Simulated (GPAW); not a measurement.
Two runs on NaCl (Fm-3m).

The database entry behind the starting cell differs from later determinations by our own check (an axis about 0.4 % short against later determinations), so it need not match the best structure at ambient conditions.

```xyz
2
Lattice="0.0000 2.8100 2.8100 2.8100 0.0000 2.8100 2.8100 2.8100 0.0000" Properties=species:S:1:pos:R:3 pbc="T T T"
Na    0.0000    0.0000    0.0000
Cl    2.8100    2.8100    2.8100
```

The cell and positions come from the Crystallography Open Database and are kept as given unless a step says otherwise.

The first (GPAW, one-shot HSE06 on PBE, PAW, 6×6×6 mesh, static) moved the gap on the mesh from 5.16 eV to 6.43 eV.

Question: What gap does the second give (GPAW, G0W0 on PBE, PAW, 6×6×6 mesh, 306 bands, screening to 210 eV, Godby-Needs plasmon pole)?

8.04 eV, that is +1.61 eV from the first. The hybrid holds a fixed share of exchange, while G0W0 computes the screening of this system.

These stock PAW sets were not made for GW.

In the G0W0 run levels were corrected at 1 k point alone, so a gap called «on the mesh» is the least over those, and an edge elsewhere would be missed.

Wall times in the study that this comes from, which may hold more runs than are used here (GPAW, NaCl, 2 atoms, cutoff 450 eV), all on 4 MPI ranks of Intel Xeon Platinum 8375C at 2.90GHz (Ice Lake), shared host:

| run | level | k-mesh | bands | screening cutoff | frequencies | wall time |
| --- | --- | --- | --- | --- | --- | --- |
| SCF | PBE | 8×8×8 | – | – | – | 6.2 s |
| states at fixed density | PBE | 6×6×6 | 669 | – | – | 12 s |
| G0W0 | PBE | 6×6×6 | 306 | 210 eV | plasmon pole | 7.1 min |
| hybrid levels | HSE06 on PBE | 6×6×6 | – | – | – | 5.9 s |

Each time is that of one step. Some steps read the files of earlier runs, which need not all be listed here.

[Paths, hosts, dates, memory and timing lines, banners, echoed tables and standing remarks are left out of the program output.]

[Logs are printed without paths, hosts, clocks, repeated set-up lines and the standing remarks that a program may print on its own settings, such as how far it seeks lower states.]

[Runs of the session that timed out or met a known fault of the program may be left out.]

[Hosts, paths, dates, database ids (printed as entryN), source tags and the programs' standing remarks are cut or masked in the printed files.]
